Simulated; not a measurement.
## Polarisability and absorbance of two-dimensional CaH2O2 (model structure)

Aim: how much light one layer of CaH2O2 (model structure) absorbs, and at which energies. The structure is a model built here, which may or may not match a known phase.

Main program and level: unnamed code; DFT, PBE, plane-wave PAW, default files, scalar-relativistic, independent-particle optical response without local fields.

Report form: the programs' logs are mostly left out.

### 1. Starting point

The cell holds 5 atoms: 1 Ca, 2 O and 2 H. Cell: a = 3.444 Å, b = 3.444 Å, c = 32.502 Å, α = 90.0°, β = 90.0°, γ = 60.0°. All Mg replaced by Ca in a single layer of MgH2O2. Vacuum lies along c. The height across the vacuum is the one that the program set for its solve, not the one typed.

### 2. Relaxation

The structure was built or cut out here, so it is relaxed before any spectrum is computed.

This step: DFT, PBE, plane-wave PAW, default files, scalar-relativistic, relaxation.

Contents of input.yaml:

```yaml
crystal:
  lattice:
    - [3.44400597, 0.0, 0.0]
    - [1.72200299, 2.98259666, 0.0]
    - [0.0, 0.0, 19.9770838]
  atoms:
    - { symbol: Ca, position: [0.3333, 0.3333, 0.5] }
    - { symbol: O, position: [0.0, 0.0, 0.55723779] }
    - { symbol: O, position: [0.6666, 0.6666, 0.44276221] }
    - { symbol: H, position: [0.9717, 0.9717, 0.60890099] }
    - { symbol: H, position: [0.6949, 0.6949, 0.39109901] }
  periodic: [true, true, false]
kpoints:
  mp_grid: { grid: [9, 9, 1] }
scf:
  occupations: { method: fermi_dirac, width: 0.05 }
hamiltonian:
  xc: pbe
  pseudopotentials: { kind: paw }
output:
  forces: true
  stress: true
relax:
  f_tol: 0.02
  max_steps: 50
  cell: {}
```

Started as:

```bash
$ dft run input.yaml --threads 4 --pin off --max-ram 8192MiB --backend cpu --events-out ev --progress --plain --runs-dir out
```

It took 14 s on 4 threads of Intel Xeon Platinum 8375C at 2.90GHz (Ice Lake), shared host; peak memory 0.78 GiB; 51 s of CPU time.

With the open boundary the program solves in a cell lengthened to 32.5 Å along the normal; volumes below are of that cell.

Relaxation path:

| step | energy less that of the first step (eV) | largest force component (eV/Å) | volume (Å³) |
| --- | --- | --- | --- |
| 1 | 0.0000 | 3.4733 | 333.86 |
| 2 | -0.3607 | 1.1156 | 354.12 |
| 3 | -0.3867 | 0.4600 | 366.00 |
| 4 | -0.3974 | 0.0391 | 365.18 |
| 5 | -0.3986 | 0.0011 | 365.10 |
| 6* | -0.4313 | 0.0057 | 365.10 |
| 7 | -0.4310 | 0.0319 | 369.99 |
| 8 | -0.4305 | 0.0015 | 370.81 |
| 9* | -0.4340 | 0.0009 | 370.81 |

Relaxation steps marked * repeat the geometry before them on a plane-wave basis chosen anew for their cell, so energy and pressure can jump there.

The run keeps the 4 symmetry operations that it works with, so distortions that break them were not tested.

| cell as run | before | after | change |
| --- | --- | --- | --- |
| a (Å) | 3.444 | 3.629 | +5.4 % |
| b (Å) | 3.444 | 3.629 | +5.4 % |

The atoms that moved most (Å, along periodic axes as changes of fractional coordinates times the final cell, across vacuum about the mean position):

| atom | dx | dy | dz | length |
| --- | --- | --- | --- | --- |
| H4 | 0.154 | 0.089 | -0.075 | 0.193 |
| H5 | -0.154 | -0.089 | 0.075 | 0.193 |
| O2 | 0.000 | 0.000 | -0.010 | 0.010 |
| O3 | 0.000 | 0.000 | 0.010 | 0.010 |

The relaxed structure:

```xyz
5
Lattice="3.6295 -0.0001 0.0000 1.8147 3.1433 0.0000 0.0000 0.0000 32.5021" Properties=species:S:1:pos:R:3
Ca    1.8145    1.0476    9.9885
O    -0.0002   -0.0001   11.1219
O     3.6293    2.0954    8.8552
H     5.4439    3.1431   12.0886
H     3.6293    2.0954    7.8885
```

The relaxation ends with a largest force component of 8.7e-4 eV/Å.

### 3. Ground state and bands

The self-consistent density comes first; it also tells whether there is a gap, which decides the occupations and the need for a Drude term.

This step: DFT, PBE, plane-wave PAW, default files, scalar-relativistic, ground state.

The cell differs from the one that the last finished run ended in (c 32.502 → 19.200 Å).

Contents of input.yaml:

```yaml
crystal:
  lattice:
    - [3.6294924128, -0.0001074754, 0.0]
    - [1.8146531353, 3.143286367, 0.0]
    - [0.0, 0.0, 19.2]
  atoms:
    - { symbol: Ca, position: [0.3333, 0.3333, 0.5] }
    - { symbol: O, position: [-3.89582e-05, -3.89582e-05, 0.5590301059] }
    - { symbol: O, position: [0.6666389582, 0.6666389582, 0.4409698941] }
    - { symbol: H, position: [0.9999637569, 0.9999637569, 0.6093774166] }
    - { symbol: H, position: [0.6666362431, 0.6666362431, 0.3906225834] }
kpoints:
  mp_grid: { grid: [8, 8, 1] }
  band_path:
    path:
      - [0.0, 0.0, 0.0]
      - [0.33334473, -0.33334473, 0.0]
      - [0.66665527, 0.33334473, 0.0]
      - [0.5, 0.5, 0.0]
      - [0.0, 0.0, 0.0]
    npoints: 15
scf:
  occupations: { method: fermi_dirac, width: 0.05 }
  n_extra_bands: 9
hamiltonian:
  xc: pbe
  pseudopotentials: { kind: paw }
output:
  forces: true
  stress: true
  populations: true
  write_bands: true
  write_density: true
  write_potential: true
  elf: true
  volumetric_format: npy
```

Elapsed: 2.4 s, on 4 threads; peak memory 0.64 GiB; 8.6 s of CPU time.

Read-outs, printed or worked out from the files:

```
free energy                  : -2987.8612 eV
Fermi energy                 : -1.129 eV
gap by band count            : 3.716 eV
electrons                    : 24
symmetry operations          : 4
gap on the k-mesh            : 3.716 eV
gap on the path              : 3.716 eV
least direct gap on the path : 3.716 eV
```

There is a gap, 3.72 eV on the path, so no carriers' term is needed.

The electronic bands at the labelled points (eV, zero at the Fermi level; v1 is the highest filled band, c1 the lowest empty one):

| point | v4 | v3 | v2 | v1 | c1 | c2 | c3 | c4 |
| --- | --- | --- | --- | --- | --- | --- | --- | --- |
| Γ | -2.83 | -2.83 | -1.89 | -1.89 | 1.82 | 2.20 | 3.21 | 4.07 |
| 0.53 of the way | -2.91 | -2.67 | -2.67 | -2.23 | 3.35 | 3.44 | 4.67 | 5.37 |
| X | -3.06 | -2.92 | -2.92 | -2.27 | 5.43 | 5.54 | 5.54 | 6.37 |
| 0.47 of the way | -3.37 | -2.69 | -2.54 | -2.30 | 4.71 | 5.13 | 5.16 | 5.57 |
| A1 | -3.06 | -2.92 | -2.92 | -2.27 | 5.43 | 5.54 | 5.54 | 6.37 |
| 0.53 of the way | -3.28 | -2.86 | -2.52 | -2.37 | 4.98 | 5.28 | 5.32 | 5.72 |
| Y | -3.37 | -2.69 | -2.55 | -2.30 | 4.70 | 5.13 | 5.16 | 5.56 |
| 0.47 of the way | -2.80 | -2.68 | -2.68 | -2.12 | 3.01 | 3.13 | 4.32 | 5.06 |
| Γ | -2.83 | -2.83 | -1.89 | -1.89 | 1.82 | 2.20 | 3.21 | 4.07 |

Electrostatic potential energy in the ca plane at fractional y = 0.667, with atoms of O and H within 0.2 Å of it. With pseudopotentials it is smooth inside the atoms' cores, unlike the true potential.

Values in eV, 5 rows by 16 columns, each cell a mean:
```
  2   2   2   2   2   1  -1  -6   0   2   3   2   2   2   2   2
  2   2   2   2   2   0 -14 -18  -3   2   3   2   2   2   2   2
  2   2   2   2   2   1  -2  -7   0   2   3   2   2   2   2   2
  2   2   2   2   2   2   2   1  -4   0   2   2   2   2   2   2
  2   2   2   2   2   2   3   1  -4  -1   2   2   2   2   2   2
```
Atoms in or near the plane, at fractional coordinates: O at (0.44, 0.67), H at (0.39, 0.67).

Valence density in the ca plane at fractional y = 0.667, with atoms of O and H within 0.2 Å of it. It is the smooth field of the valence electrons, not physical close to the nuclei.

Ten steps, logarithmic in the rise over the least value, from '0' (0.0 e/Å³) to '9' (6.2 e/Å³), each cell a mean:
```
00000000000000000123443211111000000000000000
00000000000000001356885310000000000000000000
00000000000000002578997310000000000000000000
00000000000000002468996310000000000000000000
00000000000000001245664211110000000000000000
00000000000000000112332222221100000000000000
00000000000000000001112333332100000000000000
00000000000000000000112333332100000000000000
00000000000000000011222222222100000000000000
```
Atoms in or near the plane, at fractional coordinates: O at (0.44, 0.67), H at (0.39, 0.67).

### 4. Spectrum

The spectrum is a sum over vertical transitions between filled and empty bands at the fixed density, so many empty bands are needed.

This step: DFT, PBE, plane-wave PAW, default files, scalar-relativistic, independent-particle optical response without local fields.

input.yaml, the sections that differ from step 3:

```yaml
kpoints:
  mp_grid: { grid: [8, 8, 1] }
scf:
  occupations: { method: fixed }
output:
  optics:
    e_range: [0, 15]
    de: 0.05
    sigma: 0.05
    nscf_kmesh: { grid: [12, 12, 1] }
    bands: { spectra_wanted_up_to: 15 }
# crystal, hamiltonian: as in step 3
```

Elapsed: 15 s, on 4 threads; peak memory 1.2 GiB.

This step gave:

```
static polarisability along x                         : 0.6842 Å
onset (0.5 % absorbance, or the direct gap if higher) : 3.719 eV
strongest absorbance peak                             : 10.74 eV
peak absorbance                                       : 10.75 %
least direct gap on the mesh                          : 3.716 eV
bands summed                                          : 53
spectra valid up to                                   : 20.32 eV
program's estimate of the k-sum error in Im epsilon   : 0.06 %
electrons in the f-sum                                : 11.76
```

The absorbance of the free sheet, E ∥ x or y has structure finer than the step of the table below, so its rows give means over 0.5 eV, whole bins alone (the curve runs from 0 to 15 eV). Peaks (eV: height): 7.30: 5.85, 7.90: 5.68, 10.20: 10.7, 10.75: 10.7, 11.85: 5.37, 13.25: 4.37, 14.35: 5.81.

Table of absorbance of the free sheet, E ∥ x or y by photon energy; means over each step:

photon energy (eV), absorbance of the free sheet, E ∥ x or y (%) and a bar from the least value:
```
      3.0        0.0 
      3.5        0.1 
      4.0        0.8 ###
      4.5        0.6 ##
      5.0        0.7 ##
      5.5        1.0 ###
      6.0        0.9 ###
      6.5        1.2 ####
      7.0        3.2 ##########
      7.5        4.7 ###############
      8.0        5.0 ################
      8.5        3.8 ############
      9.0        3.4 ###########
      9.5        5.0 ################
     10.0        7.2 #######################
     10.5        9.2 ##############################
     11.0        5.5 ##################
     11.5        3.8 #############
     12.0        4.0 #############
     12.5        3.0 ##########
     13.0        3.2 ###########
     13.5        3.5 ###########
     14.0        4.4 ##############
     14.5        4.2 #############
```

The Im polarisability per area, E ∥ x or y has structure finer than the step of the table below, so its rows give means over 0.5 eV, whole bins alone (the curve runs from 0 to 15 eV). Peaks (eV: height): 7.30: 1.34, 7.90: 1.20, 10.20: 1.84, 10.75: 1.75, 11.85: 0.752, 13.15: 0.541, 14.35: 0.675.

Table of Im polarisability per area, E ∥ x or y by photon energy; means over each step:

photon energy (eV), Im polarisability per area, E ∥ x or y (Å) and a bar:
```
      3.0       0.00 
      3.5       0.03 #
      4.0       0.32 ######
      4.5       0.21 ####
      5.0       0.24 #####
      5.5       0.28 ######
      6.0       0.23 ####
      6.5       0.29 ######
      7.0       0.73 ##############
      7.5       1.04 ####################
      8.0       1.03 ####################
      8.5       0.73 ##############
      9.0       0.62 ############
      9.5       0.86 #################
     10.0       1.22 ########################
     10.5       1.53 ##############################
     11.0       0.84 #################
     11.5       0.55 ###########
     12.0       0.55 ###########
     12.5       0.39 ########
     13.0       0.40 ########
     13.5       0.42 ########
     14.0       0.51 ##########
     14.5       0.47 #########
```

Re polarisability per area, E ∥ x or y against photon energy:

| photon energy (eV) | Re polarisability per area, E ∥ x or y (Å) |
| --- | --- |
| 0.0 | 0.684 |
| 0.5 | 0.686 |
| 1.0 | 0.694 |
| 1.5 | 0.707 |
| 2.0 | 0.727 |
| 2.5 | 0.758 |
| 3.0 | 0.811 |
| 3.5 | 0.938 |
| 4.0 | 0.829 |
| 4.5 | 0.777 |
| 5.0 | 0.955 |
| 5.5 | 0.814 |
| 6.0 | 0.882 |
| 6.5 | 1.19 |
| 7.0 | 1.36 |
| 7.5 | 0.885 |
| 8.0 | 0.486 |
| 8.5 | 0.402 |
| 9.0 | 0.661 |
| 9.5 | 0.526 |
| 10.0 | 0.747 |
| 10.5 | -0.186 |
| 11.0 | -0.652 |
| 11.5 | -0.131 |
| 12.0 | -0.368 |
| 12.5 | -0.0908 |
| 13.0 | 0.136 |
| 13.5 | -0.0831 |
| 14.0 | 0.0973 |
| 14.5 | -0.218 |
| 15.0 | -0.0944 |

### 5. Static response with local fields

A static field by perturbation theory: the induced potential is included, and the Born charges come with it.

This step: DFT, PBE, plane-wave PAW, default files, scalar-relativistic, static field response by perturbation theory with local fields.

Edit input.yaml of step 4 so:

```diff
@@ -11,2 +11,3 @@
     - { symbol: H, position: [0.6666362431, 0.6666362431, 0.3906225834] }
+  periodic: [true, true, false]
 kpoints:
@@ -18,8 +19,2 @@
   pseudopotentials: { kind: paw }
-output:
-  optics:
-    e_range: [0, 15]
-    de: 0.05
-    sigma: 0.05
-    nscf_kmesh: { grid: [12, 12, 1] }
-    bands: { spectra_wanted_up_to: 15 }
+dielectric: {}
```

The job ended after 18 s (4 threads; peak memory 1.2 GiB).

Numbers from this step:

```
static polarisability along x : 0.6531 Å
```

Polarisability per area with local fields (Å):

```
0.6531 0.0000 0.0000
0.0000 0.6531 0.0000
0.0000 0.0000 0.2584
```

Diagonal elements. Born, by row:

| atom | Z*xx (e) | Z*yy (e) | Z*zz (e) |
| --- | --- | --- | --- |
| Ca1 | 2.406 | 2.406 | 0.782 |
| O2 | -1.508 | -1.508 | -0.429 |
| O3 | -1.508 | -1.508 | -0.429 |
| H4 | 0.305 | 0.305 | 0.038 |
| H5 | 0.305 | 0.305 | 0.038 |

The principal values of the polarisability per area with local fields are 0.2584, 0.6531 and 0.6531 Å.

### 6. Summary of results

```
gap on the path                                                   : 3.72 eV
least direct gap on the path                                      : 3.72 eV
static polarisability along x                                     : 0.684 Å
onset (0.5 % absorbance, or the direct gap if higher)             : 3.72 eV
strongest absorbance peak                                         : 10.7 eV
peak absorbance                                                   : 10.7 %
static polarisability along x (static response with local fields) : 0.653 Å
```

At this level (PBE, independent particles) the CaH2O2 sheet has a static in-plane polarisability of 0.68 Å (0.65 Å with local fields) and absorbs 0.0 % of green light at normal incidence. The gap on the path is direct, 3.72 eV. In the base run the highest peak of the absorbance is 10.7 % of normally incident light, at 10.74 eV (E ∥ x, up to 15 eV). With local fields and the functional's kernel the static response is 0.653 against 0.684 for independent particles (-5 %). In the base spectrum excitons and phonon-assisted transitions are missing, and so are local fields; PBE gaps are as a rule too small, which pulls the onset down and the polarisability up. In the base run ε includes the program's bounded estimate of what the bands above those summed add. In the base run the cell is 19.2 Å high, and the in-plane polarisability is (ε − 1) times that height over 4π; a run in another cell uses its own height.

[Logs are printed without paths, hosts, clocks, repeated set-up lines and the standing remarks that a program may print on its own settings, such as how far it seeks lower states.]

[Hosts, paths, dates, database ids (printed as entryN), source tags and the programs' standing remarks are cut or masked in the printed files.]
